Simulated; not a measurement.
## The substitutional impurity Au_Al in AlN (F-43m) at charge −2

Aim: the structure, spin and electronic states of Au_Al in AlN (F-43m) with charge −2. The model is a cell of 54 host atoms with 1 Al taken out and 1 Au put in.

Method: plane-wave PAW DFT, r2SCAN; relaxation and single points of a defect supercell at fixed charge in a uniform background.

## (1) The starting structure

The cell holds 54 atoms: 26 Al, 27 N and 1 Au. Its edges and angles: a = 9.269 Å, b = 9.269 Å, c = 9.269 Å, α = 60.0°, β = 60.0°, γ = 60.0°. It derives from AlN (space group F-43m). Nearest the centre at fractional (0.333, 0.667, 0.667): Au35 at 0.00 Å, N34 at 1.89 Å, N30 at 1.89 Å, N18 at 1.89 Å, N36 at 1.89 Å, Al23 at 3.09 Å, Al31 at 3.09 Å, Al5 at 3.09 Å. The cell carries charge −2.

As a file:

```xyz
54
Lattice="0.0000 6.5542 6.5542 6.5542 0.0000 6.5542 6.5542 6.5542 0.0000" Properties=species:S:1:pos:R:3 pbc="T T T"
Al    0.0000    0.0000    0.0000
N     1.0924    1.0924    1.0924
Al    2.1847    2.1847    0.0000
N     3.2771    3.2771    1.0924
Al    4.3695    4.3695    0.0000
N     5.4618    5.4618    1.0924
Al    2.1847    0.0000    2.1847
N     3.2771    1.0924    3.2771
Al    4.3695    2.1847    2.1847
N     5.4618    3.2771    3.2771
Al    6.5542    4.3695    2.1847
N     7.6466    5.4618    3.2771
Al    4.3695    0.0000    4.3695
N     5.4618    1.0924    5.4618
Al    6.5542    2.1847    4.3695
N     7.6466    3.2771    5.4618
Al    8.7389    4.3695    4.3695
N     9.8313    5.4618    5.4618
Al    0.0000    2.1847    2.1847
N     1.0924    3.2771    3.2771
Al    2.1847    4.3695    2.1847
N     3.2771    5.4618    3.2771
Al    4.3695    6.5542    2.1847
N     5.4618    7.6466    3.2771
Al    2.1847    2.1847    4.3695
N     3.2771    3.2771    5.4618
Al    4.3695    4.3695    4.3695
N     5.4618    5.4618    5.4618
Al    6.5542    6.5542    4.3695
N     7.6466    7.6466    5.4618
Al    4.3695    2.1847    6.5542
N     5.4618    3.2771    7.6466
Al    6.5542    4.3695    6.5542
N     7.6466    5.4618    7.6466
Au    8.7389    6.5542    6.5542
N     9.8313    7.6466    7.6466
Al    0.0000    4.3695    4.3695
N     1.0924    5.4618    5.4618
Al    2.1847    6.5542    4.3695
N     3.2771    7.6466    5.4618
Al    4.3695    8.7389    4.3695
N     5.4618    9.8313    5.4618
Al    2.1847    4.3695    6.5542
N     3.2771    5.4618    7.6466
Al    4.3695    6.5542    6.5542
N     5.4618    7.6466    7.6466
Al    6.5542    8.7389    6.5542
N     7.6466    9.8313    7.6466
Al    4.3695    4.3695    8.7389
N     5.4618    5.4618    9.8313
Al    6.5542    6.5542    8.7389
N     7.6466    7.6466    9.8313
Al    8.7389    8.7389    8.7389
N     9.8313    9.8313    9.8313
```

The host's dielectric constants go in as inputs: 4.64 for the electrons alone, 8.51 with the ions, computed on the host (DFPT, PBEsol, on the r2SCAN cell), and a cell off the functional's own equilibrium shifts the ionic part.

The cell's shortest repeat is 9.3 Å.

## (2) Relaxation, r2SCAN

Random displacements of about 0.05 Å break the site symmetry at the start, so that the relaxation can reach a distorted minimum if there is one. Forces are taken at one point at (¼, ¼, ¼). The cell holds 2 electrons more than the neutral one, with a uniform background that keeps it neutral on the whole.

Input file qm2.relax/input.yaml:

```yaml
crystal:
  lattice:
    - [0.0, 6.55418986, 6.55418986]
    - [6.55418986, 0.0, 6.55418986]
    - [6.55418986, 6.55418986, 0.0]
  atoms:
    - { symbol: Al, position: [0.0, 0.0, 0.0] }
    - { symbol: "N", position: [0.08333333, 0.08333333, 0.08333333] }
    - { symbol: Al, position: [0.0, 0.0, 0.33333333] }
    - { symbol: "N", position: [0.08333333, 0.08333333, 0.41666667] }
    - { symbol: Al, position: [0.0, 0.0, 0.66666667] }
    - { symbol: "N", position: [0.08333333, 0.08333333, 0.75] }
    - { symbol: Al, position: [0.0, 0.33333333, 0.0] }
    - { symbol: "N", position: [0.08333333, 0.41666667, 0.08333333] }
    - { symbol: Al, position: [0.0, 0.33333333, 0.33333333] }
    - { symbol: "N", position: [0.08333333, 0.41666667, 0.41666667] }
    - { symbol: Al, position: [0.0, 0.33333333, 0.66666667] }
    - { symbol: "N", position: [0.08333333, 0.41666667, 0.75] }
    - { symbol: Al, position: [0.0, 0.66666667, 0.0] }
    - { symbol: "N", position: [0.08333333, 0.75, 0.08333333] }
    - { symbol: Al, position: [0.0, 0.66666667, 0.33333333] }
    - { symbol: "N", position: [0.08333333, 0.75, 0.41666667] }
    - { symbol: Al, position: [0.0, 0.66666667, 0.66666667] }
    - { symbol: "N", position: [0.08333333, 0.75, 0.75] }
    - { symbol: Al, position: [0.33333333, 0.0, 0.0] }
    - { symbol: "N", position: [0.41666667, 0.08333333, 0.08333333] }
    - { symbol: Al, position: [0.33333333, 0.0, 0.33333333] }
    - { symbol: "N", position: [0.41666667, 0.08333333, 0.41666667] }
    - { symbol: Al, position: [0.33333333, 0.0, 0.66666667] }
    - { symbol: "N", position: [0.41666667, 0.08333333, 0.75] }
    - { symbol: Al, position: [0.33333333, 0.33333333, 0.0] }
    - { symbol: "N", position: [0.41666667, 0.41666667, 0.08333333] }
    - { symbol: Al, position: [0.33333333, 0.33333333, 0.33333333] }
    - { symbol: "N", position: [0.41666667, 0.41666667, 0.41666667] }
    - { symbol: Al, position: [0.33333333, 0.33333333, 0.66666667] }
    - { symbol: "N", position: [0.41666667, 0.41666667, 0.75] }
    - { symbol: Al, position: [0.33333333, 0.66666667, 0.0] }
    - { symbol: "N", position: [0.41666667, 0.75, 0.08333333] }
    - { symbol: Al, position: [0.33333333, 0.66666667, 0.33333333] }
    - { symbol: "N", position: [0.41666667, 0.75, 0.41666667] }
    - { symbol: Au, position: [0.33333333, 0.66666667, 0.66666667] }
    - { symbol: "N", position: [0.41666667, 0.75, 0.75] }
    - { symbol: Al, position: [0.66666667, 0.0, 0.0] }
    - { symbol: "N", position: [0.75, 0.08333333, 0.08333333] }
    - { symbol: Al, position: [0.66666667, 0.0, 0.33333333] }
    - { symbol: "N", position: [0.75, 0.08333333, 0.41666667] }
    - { symbol: Al, position: [0.66666667, 0.0, 0.66666667] }
    - { symbol: "N", position: [0.75, 0.08333333, 0.75] }
    - { symbol: Al, position: [0.66666667, 0.33333333, 0.0] }
    - { symbol: "N", position: [0.75, 0.41666667, 0.08333333] }
    - { symbol: Al, position: [0.66666667, 0.33333333, 0.33333333] }
    - { symbol: "N", position: [0.75, 0.41666667, 0.41666667] }
    - { symbol: Al, position: [0.66666667, 0.33333333, 0.66666667] }
    - { symbol: "N", position: [0.75, 0.41666667, 0.75] }
    - { symbol: Al, position: [0.66666667, 0.66666667, 0.0] }
    - { symbol: "N", position: [0.75, 0.75, 0.08333333] }
    - { symbol: Al, position: [0.66666667, 0.66666667, 0.33333333] }
    - { symbol: "N", position: [0.75, 0.75, 0.41666667] }
    - { symbol: Al, position: [0.66666667, 0.66666667, 0.66666667] }
    - { symbol: "N", position: [0.75, 0.75, 0.75] }
  host:
    repeats: [3, 3, 3]
    atoms:
      - { symbol: Al, position: [0.0, 0.0, 0.0] }
      - { symbol: "N", position: [0.25, 0.25, 0.25] }
total_charge: -2
basis:
  ecutwfc: 500
  xc_grid: 2
hamiltonian:
  xc: r2scan
  pseudopotentials: { kind: paw, paw: { folder: soft_1 } }
kpoints:
  mp_grid: { grid: [1, 1, 1], shift: [0.25, 0.25, 0.25] }
scf:
  occupations: { method: fixed }
  max_iter: 100
output:
  forces: true
  charged_corrections:
    epsilon: 4.64
    static_epsilon: 8.51
    defect_position: [0.333333, 0.666667, 0.666667]
relax:
  f_tol: 0.02
  max_steps: 80
  random_displacement: { amplitude: 0.05, seed: 4251 }
checkpoint:
  write: "../qm2.relax.run"
  compress: false
  write_wavefunctions: true
  write_every: 100000
```

On the command line:

```bash
$ dft run input.yaml --threads 4 --pin off --max-ram 7536MiB --backend cpu --events-out ev --progress --plain --runs-dir out
```

Numbers of over 12 decimals in the logs are rounded to 6 here.

Log:

```text
[... repeated set-up lines and file paths are left out, and long positions are rounded to six places ...]
Engine: dft, aarch64-unknown-linux-gnu
Pseudopotentials: kind: paw
Pseudopotential: Al, paw, valence charge 3, recommended cutoff 500 eV (meta_gga), soft_1/Al.paw
Pseudopotential: N, paw, valence charge 5, recommended cutoff 500 eV (meta_gga), soft_1/N.paw
Pseudopotential: Au, paw, valence charge 19, recommended cutoff 500 eV (meta_gga), soft_1/Au.paw
Functional definition: r2SCAN
  parameter k0 = 0.174
  parameter k1 = 0.065
  parameter a1 = 4.9479
  exchange = r2scan_x(k0 = k0, k1 = k1, a1 = a1)
  correlation = r2scan_c
Crystal: 54 atoms, lattice volume = 563.102 Å³
Basis set: ecut = 500 eV, 14331 PW (Γ), exchange–correlation on 144×144×144 points (8 copies of the dense FFT grid, shifted against one another)
Bands: 171, of which v1, the nominal top of the filled ones, is band 117 counted from 1 (116 counted from 0)
Symmetry: 1 space group operations
k-points: 1
Non-local potential: Al, projectors of the file, l = 0: 2, l = 1: 2, l = 2: 1
Non-local potential: N, projectors of the file, l = 0: 2, l = 1: 2, l = 2: 1
Non-local potential: Au, projectors of the file, l = 0: 3, l = 1: 2, l = 2: 2, l = 3: 1
PAW form: soft (Blöchl's): semilocal exchange-correlation on the pseudo side does not see the compensation charge
PAW frozen core: Al, regenerated for the run's functional (the file was generated under x = pbe(κ = 0.804, μ = 0.219515), c = pbe(β = 0.066725))
PAW frozen core: N, regenerated for the run's functional (the file was generated under x = pbe(κ = 0.804, μ = 0.219515), c = pbe(β = 0.066725))
PAW frozen core: Au, regenerated for the run's functional (the file was generated under x = pbe(κ = 0.804, μ = 0.219515), c = pbe(β = 0.066725))
PAW one-centre angular grid: Al, 302 points (default); XC on 160 Gauss nodes
PAW one-centre angular grid: N, 302 points (default); XC on 160 Gauss nodes
PAW one-centre angular grid: Au, 590 points (default); XC on 160 Gauss nodes
Initial density: superposition of atomic densities (chi_scale 0.1, normalization cell, long waves kept (reshape's long-wave potential 0.06 eV rms))
Initial wavefunctions: pseudopotential atomic-orbital guess
Functional: x = r2scan, c = r2scan; τ floored in thin density (d = 2e-4 eV/Å³)
SCF iter   1: F=—  HF=-37686.926957 eV  |F-HF|=—  |Δ(HF+E_count)|=         —  Δρ=1.50e-1  dr2=2.11e2  dr2_τ=1.71e1  ethr=3.10e-3  ⟨swp⟩=5.0  Hψ=556  notcnv=0  defer=52
preconditioner: auto → Resta (q_TF=auto, 2.357 Å⁻¹)  ε∞=3.5  [insulator: Δε(μ)=0.051 eV  Ē_g=14.899 eV  n_scr=136 (ndim 8)  ℏωp=23.5 eV  f_vac=0.000  ε∞_Penn≈3.5]
SCF iter   2: F=—  HF=-37664.077911 eV  |F-HF|=—  |Δ(HF+E_count)|=    2.28e1  Δρ=7.40e-2  dr2=4.37e1  dr2_τ=9.67e0  ethr=3.10e-3  ⟨swp⟩=5.0  Hψ=503  notcnv=0  defer=50
SCF iter   3: F=—  HF=-37656.871835 eV  |F-HF|=—  |Δ(HF+E_count)|=    7.21e0  Δρ=3.69e-2  dr2=8.04e0  dr2_τ=3.60e-1  ethr=3.10e-3  ⟨swp⟩=3.0  Hψ=307  notcnv=0  defer=50
SCF iter   4: F=—  HF=-37657.253849 eV  |F-HF|=—  |Δ(HF+E_count)|=   3.82e-1  Δρ=1.39e-2  dr2=1.49e0  dr2_τ=1.15e-1  ethr=3.10e-3  ⟨swp⟩=2.0  Hψ=299  notcnv=0  defer=52
SCF iter   5: F=—  HF=-37657.186778 eV  |F-HF|=—  |Δ(HF+E_count)|=   6.71e-2  Δρ=5.96e-3  dr2=2.35e-1  dr2_τ=3.71e-2  ethr=6.36e-4  ⟨swp⟩=2.0  Hψ=298  notcnv=0  defer=51
SCF iter   6: F=—  HF=-37657.136990 eV  |F-HF|=—  |Δ(HF+E_count)|=   4.98e-2  Δρ=1.23e-3  dr2=1.12e-2  dr2_τ=7.91e-4  ethr=1.00e-4  ⟨swp⟩=2.0  Hψ=212  notcnv=0  defer=52
SCF iter   7: F=—  HF=-37657.137611 eV  |F-HF|=—  |Δ(HF+E_count)|=   6.21e-4  Δρ=6.02e-4  dr2=4.19e-3  dr2_τ=2.80e-4  ethr=4.77e-6  ⟨swp⟩=2.0  Hψ=239  notcnv=0  defer=52
SCF iter   8: F=—  HF=-37657.136878 eV  |F-HF|=—  |Δ(HF+E_count)|=   7.33e-4  Δρ=1.60e-4  dr2=2.25e-4  dr2_τ=5.43e-6  ethr=1.79e-6  ⟨swp⟩=2.0  Hψ=178  notcnv=0  defer=52
SCF iter   9: F=—  HF=-37657.136874 eV  |F-HF|=—  |Δ(HF+E_count)|=   4.15e-6  Δρ=4.81e-5  dr2=1.55e-5  dr2_τ=2.01e-6  ethr=9.61e-8  ⟨swp⟩=2.0  Hψ=206  notcnv=0  defer=52
SCF iter  10: F=-37657.136872 eV  HF=-37657.136874 eV  |F-HF|=1.67e-6  |Δ(HF+E_count)|=   5.81e-7  Δρ=1.49e-5  dr2=2.48e-6  dr2_τ=1.69e-7  ethr=4.27e-9  ⟨swp⟩=4.0  Hψ=413  notcnv=0
SCF 1 converged in 10 iterations: F = -37657.136872 eV  dr2 = 2.48e-6
  greatest PAW one-centre occupation: 1.000 electrons in one spin orbital (limit 2), on the Au atom at site 34 (counted from 0), in its partial waves of l = 0
relax step   1: F+E_penalty+E_count = -37657.13687208 eV  Δ(F+E_penalty+E_count) = +0.000e0 eV  max|allowed force component| = 7.112e0 eV/Å  Δτ_max = 0.0000 Å  (10 SCF iters, dr2 threshold 1.00e-5 eV, accepted)
[... the SCF cycles and remarks between the steps are left out from here to the last step ...]
relax step   2: F+E_penalty+E_count = -37662.65944420 eV  Δ(F+E_penalty+E_count) = -5.523e0 eV  max|allowed force component| = 2.737e0 eV/Å  Δτ_max = 0.1953 Å  (6 SCF iters, dr2 threshold 1.00e-4 eV, accepted)
relax step   3: F+E_penalty+E_count = -37664.06594125 eV  Δ(F+E_penalty+E_count) = -1.406e0 eV  max|allowed force component| = 4.797e-1 eV/Å  Δτ_max = 0.1314 Å  (6 SCF iters, dr2 threshold 1.00e-4 eV, accepted)
relax step   4: F+E_penalty+E_count = -37664.13500984 eV  Δ(F+E_penalty+E_count) = -6.907e-2 eV  max|allowed force component| = 2.352e-1 eV/Å  Δτ_max = 0.1228 Å  (6 SCF iters, dr2 threshold 1.44e-5 eV, accepted)
relax step   5: F+E_penalty+E_count = -37664.14339183 eV  Δ(F+E_penalty+E_count) = -8.382e-3 eV  max|allowed force component| = 2.191e-1 eV/Å  Δτ_max = 0.1460 Å  (7 SCF iters, dr2 threshold 3.46e-6 eV, accepted)
relax step   6: F+E_penalty+E_count = -37664.16400328 eV  Δ(F+E_penalty+E_count) = -2.061e-2 eV  max|allowed force component| = 1.525e-2 eV/Å  Δτ_max = 0.0604 Å  (6 SCF iters, dr2 threshold 1.15e-5 eV, accepted)
iter 1 solved again at ethr=6.76e-10 eV; its pass at ethr=3.10e-3 eV (dr2=1.58e-6 eV) is discarded
SCF iter   1: F=—  HF=-37664.164004 eV  |F-HF|=—  |Δ(HF+E_count)|=         —  Δρ=1.56e-5  dr2=1.58e-6  dr2_τ=1.31e-7  ethr=6.76e-10  ⟨swp⟩=1.0  Hψ=401  notcnv=0  defer=50
SCF iter   2: F=—  HF=-37664.164004 eV  |F-HF|=—  |Δ(HF+E_count)|=   1.37e-8  Δρ=7.22e-6  dr2=3.39e-7  dr2_τ=2.75e-8  ethr=6.75e-10  ⟨swp⟩=2.0  Hψ=211  notcnv=0  defer=50
SCF iter   3: F=-37664.164004 eV  HF=-37664.164004 eV  |F-HF|=2.80e-8  |Δ(HF+E_count)|=   1.56e-7  Δρ=3.38e-6  dr2=7.66e-8  dr2_τ=6.30e-9  ethr=4.27e-11  ⟨swp⟩=4.0  Hψ=458  notcnv=0
SCF 7 converged in 3 iterations: F = -37664.164004 eV  dr2 = 7.66e-8
relax step   7: F+E_penalty+E_count = -37664.16400384 eV  Δ(F+E_penalty+E_count) = -5.655e-7 eV  max|allowed force component| = 1.525e-2 eV/Å  Δτ_max = 0.0000 Å  (3 SCF iters, accepted)
NSCF: frozen V_eff on 1 k-points
the band table was solved once a step of the walk had ended and its energy, with any forces and stress, was formed, with the checks that follow a solve (948 applications of the Hamiltonian). They found nothing against the state; [...]
iter 1 solved again at ethr=3.27e-11 eV; its pass at ethr=3.10e-3 eV (dr2=7.66e-8 eV) is discarded
SCF iter   1: F=—  HF=-37664.164004 eV  |F-HF|=—  |Δ(HF+E_count)|=         —  Δρ=3.38e-6  dr2=7.66e-8  dr2_τ=6.30e-9  ethr=3.27e-11  ⟨swp⟩=1.0  Hψ=476  notcnv=0
SCF iter   2: F=-37664.164004 eV  HF=-37664.164004 eV  |F-HF|=1.74e-8  |Δ(HF+E_count)|=   2.41e-8  Δρ=2.07e-6  dr2=2.85e-8  dr2_τ=7.66e-10  ethr=3.27e-11  ⟨swp⟩=3.0  Hψ=408  notcnv=0
SCF 8 converged in 2 iterations: F = -37664.164004 eV  dr2 = 2.85e-8
NSCF: frozen V_eff on 1 k-points
the band table was solved once a step of the walk had ended and its energy, with any forces and stress, was formed, with the checks that follow a solve (664 applications of the Hamiltonian). They found nothing against the state; [...]
SCF converged after 2 iterations
Free energy (F): -37664.164004 eV
Harris-Foulkes:  -37664.164004 eV  (|F-HF|=1.74e-8)
Internal energy: -37664.164004 eV  (E = F + TS)
E sigma→0 (E₀):  -37664.164004 eV
Fermi energy:    9.062113 eV
--- Per-component energies (eV) ---
  E_band       = -19.027597
  E_kinetic    = 4862.867092
  E_local      = -9214.125433  (includes V_loc(G=0)·N_el)
  E_nonlocal   = 1273.973149
  E_hartree    = 3708.644940
  E_xc         = -2791.423921
  E_vxc        = -3471.449566  (∫ρ·V_xc dr)
  E_paw        = -25620.301347  (= ΣΔE_a)
  E_vpaw       = -1077.545905  (= ΣTr[D̂ρ^β])
  E_aug_tail   = -0.000111  (compensation charges beyond the density's cutoff)
  E_vtau       = 189.963389  (kinetic-family band-sum trace: ∫τ·v_τ [+ j·A + Jᵃ·Aᵃ] dr)
  E_ewald      = -9881.260863
  E_core_change = -2.537508  (= ΣΔE_core)
  E_smearing   = -0.000000  (= −TS)
  E_closure    = 0.000000  (closes the sum)
  E_deformation_potential = -35.034619  (in the stress; not in F)
  Σ components = -37664.164004   (vs F -37664.164004, Δ=0.00e0)
--- Forces (eV/Å), atoms counted from 1 ---
  atom   1  Al    -0.00044960     0.00445560    -0.00162593
  atom   2  N      0.00366126    -0.00394842    -0.00743869
  [... 2 atoms left out ...]
  atom   5  Al    -0.00609339    -0.00281974    -0.00837158
  [... 7 atoms left out ...]
  atom  13  Al    -0.00456229    -0.00006861    -0.00315387
  [... 4 atoms left out ...]
  atom  18  N     -0.00362648    -0.00082568     0.00032714
  [... 4 atoms left out ...]
  atom  23  Al    -0.00173498    -0.00237082    -0.00671768
  [... 6 atoms left out ...]
  atom  30  N     -0.00218975    -0.00628430    -0.00052703
  atom  31  Al    -0.00225930    -0.00090140     0.00378231
  [... 2 atoms left out ...]
  atom  34  N     -0.00125121    -0.00486492    -0.00362364
  atom  35  Au     0.01200586     0.01428690     0.01027000
  atom  36  N      0.00958431     0.01020295     0.01189416
  [... 16 atoms left out ...]
  atom  53  Al    -0.00024245    -0.00692281    -0.00415257
  [... 1 atom left out ...]
  max |Σ_I F_I| component: 7.67e-3 eV/Å
--- Charged-cell corrections in eV (Makov–Payne, q = -2.000 e, ε = 8.510) ---
  F (periodic)     = -37664.164004  (uncorrected; the corrections below are reported, never added to it)
  E_corr1          = +1.183667  (monopole, q²α_M/2εL)
  F Makov-Payne    = -37662.980337  (F + E_corr1; no measured alignment; for a localised charge, not one spread in a band: unchecked)
  no potential alignment in this run, which stands beside a crystal: run the host's input off dft write-host-input, and read the two finished runs by dft place-levels (neither reads a slab, a wire or a sheet, whose cell leaves a vacuum)
--- Band table (eV) ---
  k-point 0: bands = ["-97.4750", "-48.2859", "-48.2744", "-48.2743", [... 163 left out ...] "18.5318", "18.6385", "19.0238", "19.2366"]
--- Relaxed structure (7 steps of the walk, 7 accepted, 0 SCFs on fresh bases) ---
  F+E_penalty+E_count = -37664.16400384 eV   max|allowed force component| = 1.525e-2 eV/Å
  atoms:
    - { symbol: Al, position: [0.001287, -0.000435, -0.000974] }
    - { symbol: N, position: [0.084184, 0.083742, 0.083209] }
    [... 2 atoms left out ...]
    - { symbol: Al, position: [0.001038, -0.001876, 0.666968] }
    [... 7 atoms left out ...]
    - { symbol: Al, position: [0.001047, 0.667496, -0.002438] }
    [... 4 atoms left out ...]
    - { symbol: N, position: [0.044845, 0.762319, 0.761785] }
    [... 4 atoms left out ...]
    - { symbol: Al, position: [0.334317, -0.000227, 0.666603] }
    [... 6 atoms left out ...]
    - { symbol: N, position: [0.429450, 0.377774, 0.761790] }
    - { symbol: Al, position: [0.334271, 0.667090, -0.000701] }
    [... 2 atoms left out ...]
    - { symbol: N, position: [0.429495, 0.762235, 0.377215] }
    - { symbol: Au, position: [0.337806, 0.670862, 0.670165] }
    - { symbol: N, position: [0.433144, 0.765921, 0.765468] }
    [... 16 atoms left out ...]
    - { symbol: Al, position: [0.666998, 0.667093, 0.666629] }
    [... 1 atom left out ...]
```

The job ended after 53 s (4 threads of Arm Neoverse V2, shared host; peak memory 1.2 GiB; 3.4 min of CPU time).

The steps of the relaxation:

| step | energy less that of the first step (eV) | largest force component (eV/Å) |
| --- | --- | --- |
| 1 | 0.0000 | 7.1118 |
| 2 | -5.5226 | 2.7366 |
| 3 | -6.9291 | 0.4797 |
| 4 | -6.9981 | 0.2352 |
| 5 | -7.0065 | 0.2191 |
| 6 | -7.0271 | 0.0153 |
| 7 | -7.0271 | 0.0153 |

The atoms that moved most (Å, from the sites as typed, ahead of the random displacement, the mean shift of all atoms taken out):

```
atom      dx      dy      dz  length
 N36   0.205   0.206   0.205   0.356
 N18   0.158  -0.179  -0.178   0.298
 N34  -0.179  -0.178   0.157   0.297
 N30  -0.178   0.157  -0.178   0.297
Au35   0.050   0.049   0.050   0.086
 N50   0.003   0.018   0.003   0.019
 N20   0.018   0.003   0.003   0.019
 N42   0.003   0.003   0.018   0.018
```

The largest force component ends at 0.0153 eV/Å, within the tolerance of 0.02 eV/Å. The energy fell by 7.03 eV, counted from the randomly displaced start.

Neighbours of Au35 at the end:

```csv
atom,distance (Å)
N36,2.162
N34,2.219
N18,2.219
N30,2.220
Al23,3.016
Al31,3.017
Al53,3.018
Al21,3.079
Al5,3.079
Al13,3.080
Al51,3.081
Al47,3.081
Al25,3.081
```

[end of part 1 of 2]

[Logs are printed without paths, hosts, clocks, repeated set-up lines and the standing remarks that a program may print on its own settings, such as how far it seeks lower states.]

[Hosts, paths, dates, database ids (printed as entryN), source tags and the programs' standing remarks are cut or masked in the printed files.]

[A defect's name tells the site on which it was built; relaxed atoms can leave that site.]

[For some hosts the program warned that the k-mesh of the response run may be too coarse for force constants and the static dielectric constant; such warnings are not shown here.]
